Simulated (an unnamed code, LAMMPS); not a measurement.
## Atom list for Liquid Li2CO3 from a run at 1100 K (114 atoms)

The starting structure: 38 Li+, 19 CO3 2- placed at random, at 1.79 g/cm³; overlaps pushed apart, then 10 ps at 1500 K with harmonic planar carbonate ions with charges +1 on C and -1 on O; Joung-Cheatham ions (J. Phys. Chem. B 112, 9020 (2008)); charges of ions scaled by 0.8. Snapshot after 20 ps at 1100 K and fixed volume.

Geometry: the frame at 33 fs of a trajectory (instantaneous temperature 1529 K). Computed with the unnamed code: Kohn-Sham DFT, r2SCAN, PAW (set soft_2), plane waves; cutoff 500 eV, Γ point, fermi-dirac smearing of 0.025 eV; density 1.79 g/cm³.

Cell vectors (Å):

```
10.916 0.000 0.000
0.000 10.916 0.000
0.000 0.000 10.916
```

Positions (Å):

```
1 C 9.676 7.980 9.125
2 O 10.142 7.421 8.178
3 O 9.654 9.181 9.022
4 O 8.941 7.308 9.833
5 C 10.693 1.080 7.394
6 O 0.503 1.637 6.503
7 O 9.587 1.531 7.823
8 O 0.260 0.092 8.011
9 C 2.627 7.718 10.262
10 O 3.919 7.865 10.371
11 O 2.024 6.665 9.782
12 O 1.966 8.779 10.236
13 C 4.366 9.573 3.319
14 O 4.947 9.688 4.377
15 O 4.173 10.790 2.586
16 O 3.672 8.679 2.963
17 C 2.134 7.536 5.872
18 O 1.131 7.647 5.152
19 O 2.261 8.284 6.782
20 O 3.252 7.069 5.394
21 C 0.150 7.009 1.804
22 O 1.402 7.169 1.743
23 O 10.619 5.840 1.547
24 O 10.359 8.015 2.089
25 C 0.919 0.098 1.526
26 O 1.898 0.416 0.794
27 O 10.661 0.204 0.979
28 O 1.007 0.282 2.836
29 C 4.517 4.135 0.173
30 O 4.123 4.152 9.783
31 O 4.774 3.039 0.774
32 O 4.869 5.125 0.723
33 C 6.268 7.246 7.299
34 O 6.166 8.378 6.730
35 O 5.424 6.914 8.318
36 O 7.370 6.555 7.368
37 C 4.630 2.903 5.672
38 O 4.435 2.000 4.850
39 O 3.612 3.444 6.315
40 O 5.768 3.290 6.053
41 C 7.265 3.667 9.926
42 O 7.582 4.710 10.489
43 O 7.370 2.551 10.363
44 O 7.005 3.888 8.672
45 C 7.029 9.677 1.041
46 O 6.207 10.107 0.073
47 O 7.106 8.362 1.165
48 O 7.973 10.391 1.420
49 C 9.541 4.841 5.674
50 O 10.586 5.263 6.130
51 O 8.867 4.000 6.293
52 O 9.333 5.084 4.519
53 C 2.114 3.799 3.381
54 O 1.125 3.578 4.039
55 O 2.288 3.049 2.258
56 O 2.871 4.703 3.676
57 C 8.641 2.350 3.039
58 O 8.677 3.313 2.329
59 O 9.572 1.622 3.299
60 O 7.614 2.172 3.704
61 C 0.488 3.872 9.412
62 O 1.359 3.908 8.577
63 O 0.794 3.427 10.599
64 O 10.418 4.631 9.326
65 C 4.058 0.615 8.351
66 O 3.533 0.550 9.540
67 O 5.123 1.232 8.137
68 O 3.412 0.189 7.351
69 C 9.192 9.097 4.955
70 O 10.222 9.821 5.138
71 O 8.612 9.375 3.872
72 O 8.743 8.447 5.901
73 C 6.608 5.813 3.473
74 O 5.939 4.751 3.468
75 O 6.632 6.621 4.397
76 O 7.288 5.897 2.488
77 Li 0.521 9.191 3.564
78 Li 2.378 1.683 6.607
79 Li 5.806 1.028 3.615
80 Li 9.156 8.675 0.193
81 Li 2.718 1.093 2.379
82 Li 9.534 5.359 10.908
83 Li 7.987 5.737 8.889
84 Li 5.665 1.411 10.727
85 Li 3.830 5.915 9.149
86 Li 9.347 6.998 6.562
87 Li 1.439 4.938 0.654
88 Li 5.646 7.360 0.694
89 Li 9.054 10.699 2.655
90 Li 0.678 10.622 10.328
91 Li 5.061 3.119 8.032
92 Li 9.047 4.908 2.625
93 Li 9.421 3.618 8.141
94 Li 9.350 1.277 10.055
95 Li 4.514 3.645 2.462
96 Li 10.484 9.148 7.162
97 Li 3.655 9.657 0.696
98 Li 5.234 8.431 9.322
99 Li 8.240 7.716 2.844
100 Li 6.608 8.872 4.896
101 Li 4.204 5.483 4.723
102 Li 2.690 2.541 10.332
103 Li 10.872 2.470 2.320
104 Li 0.868 6.188 8.322
105 Li 0.025 0.746 4.427
106 Li 1.871 9.888 7.830
107 Li 7.377 1.779 7.239
108 Li 2.675 7.142 3.153
109 Li 0.169 5.989 4.549
110 Li 7.470 3.910 4.375
111 Li 4.366 8.748 6.459
112 Li 6.763 4.276 1.759
113 Li 1.014 3.950 5.995
114 Li 6.834 4.745 6.735
```

Q: Give the force on every atom.

Columns: atom, fx, fy, fz (forces in eV/Å).

```
1 -2.554 0.128 -1.233
2 5.757 -5.320 -7.034
3 0.079 6.669 2.877
4 -2.498 -2.804 5.621
5 1.650 0.038 0.789
6 -0.531 0.914 -1.584
7 -2.181 1.740 0.573
8 1.150 -1.856 0.794
9 -1.505 1.350 -3.270
10 0.418 -1.484 1.632
11 1.716 -1.429 0.866
12 -1.029 1.854 1.099
13 -1.823 7.547 -1.907
14 3.523 -0.242 3.498
15 1.738 -1.682 0.441
16 -2.392 -5.215 -2.561
17 3.759 -0.119 -5.109
18 -4.125 -2.012 -3.117
19 0.079 4.349 7.996
20 0.474 -2.218 -0.583
21 2.085 0.688 -0.459
22 1.386 -0.490 0.707
23 -1.775 -1.782 -0.221
24 -2.160 0.659 0.623
25 -1.193 4.801 0.697
26 0.984 -1.458 -0.268
27 -0.908 -1.544 -0.034
28 0.012 -2.085 -0.243
29 0.473 -2.569 -5.319
30 -0.294 -1.085 2.356
31 -0.301 -3.080 -0.300
32 0.836 6.077 2.902
33 1.159 0.465 4.682
34 -0.826 -0.995 -0.328
35 -0.031 0.513 -2.488
36 -0.295 -0.316 -2.193
37 -2.675 0.181 1.321
38 0.357 -0.960 -2.079
39 -0.288 -0.250 0.124
40 3.317 0.979 0.632
41 0.517 1.866 -3.620
42 1.397 3.351 4.132
43 0.190 -5.000 2.056
44 -0.501 -1.241 -3.133
45 -0.892 -1.146 -5.316
46 -0.138 -0.212 1.986
47 -0.108 0.654 1.404
48 -0.221 0.935 0.318
49 -0.614 -3.750 1.489
50 4.967 2.772 3.784
51 -2.989 -1.191 1.982
52 -2.672 1.962 -7.190
53 0.700 -2.497 -4.247
54 -4.930 -1.159 3.029
55 0.217 1.063 1.061
56 3.482 3.070 -0.058
57 -2.536 -1.783 3.356
58 1.192 4.373 -5.236
59 5.184 -3.355 -0.073
60 -5.052 -1.176 1.967
61 2.313 1.178 3.902
62 2.605 -1.048 -4.412
63 -0.270 -1.657 0.934
64 -4.418 1.368 -0.516
65 -1.490 0.710 1.653
66 0.489 0.197 -0.135
67 3.004 1.241 0.330
68 -1.634 -1.714 -1.452
69 0.855 3.670 0.233
70 3.284 0.961 0.700
71 -2.803 -1.769 -1.743
72 -0.914 -1.331 0.264
73 -1.559 0.331 2.116
74 -3.555 -3.650 1.825
75 -0.560 1.857 2.115
76 5.805 2.183 -5.841
77 0.006 -0.193 0.148
78 0.779 -0.020 -0.100
79 -0.648 -0.127 0.393
80 -0.465 0.306 0.694
81 0.694 0.060 0.297
82 -0.281 0.276 -0.367
83 -0.404 0.501 0.553
84 -0.073 -0.414 -0.258
85 0.307 0.107 0.117
86 -0.330 -0.636 0.921
87 -0.006 0.408 0.238
88 -0.434 -0.753 0.001
89 0.933 0.388 0.482
90 0.756 -0.742 -0.890
91 -0.201 0.415 0.265
92 0.719 1.810 0.097
93 -0.353 -0.433 -0.936
94 -0.481 -0.186 -0.027
95 -0.833 0.483 0.800
96 -0.407 0.330 -0.016
97 -0.201 0.601 0.004
98 0.345 0.657 -0.035
99 -0.247 0.260 -0.639
100 0.168 -0.600 0.167
101 -0.184 0.071 0.419
102 0.082 -0.230 -0.224
103 0.996 0.234 -0.185
104 -0.533 0.064 0.401
105 -0.357 0.083 0.424
106 0.679 0.256 0.122
107 -0.300 0.278 0.171
108 0.081 0.034 0.324
109 0.718 0.478 -0.522
110 -0.340 -0.694 0.638
111 -0.798 0.022 -0.710
112 0.051 -0.206 -1.154
113 0.557 -0.757 0.202
114 0.094 -0.154 0.612
```

The network of bonds at the start is that of the classical potential that made the cell. Only the Γ point is sampled, in a cell whose shortest periodic width is 11 Å.

The r.m.s. force component is 2.13 eV/Å; the longest force, 10.5 eV/Å, acts on O2. The energy lies 55.4 meV/atom below that of the first step of this run.

The run (unnamed code, dynamics of 100 steps, r2SCAN, Li2CO3, 114 atoms, k-mesh 1×1×1, cutoff 500 eV) took 45 min on 4 threads of Arm Neoverse V1, shared host.

[Logs are printed without paths, hosts, clocks, repeated set-up lines and the standing remarks that a program may print on its own settings, such as how far it seeks lower states.]

[Hosts, paths, dates, database ids (printed as entryN), source tags and the programs' standing remarks are cut or masked in the printed files.]
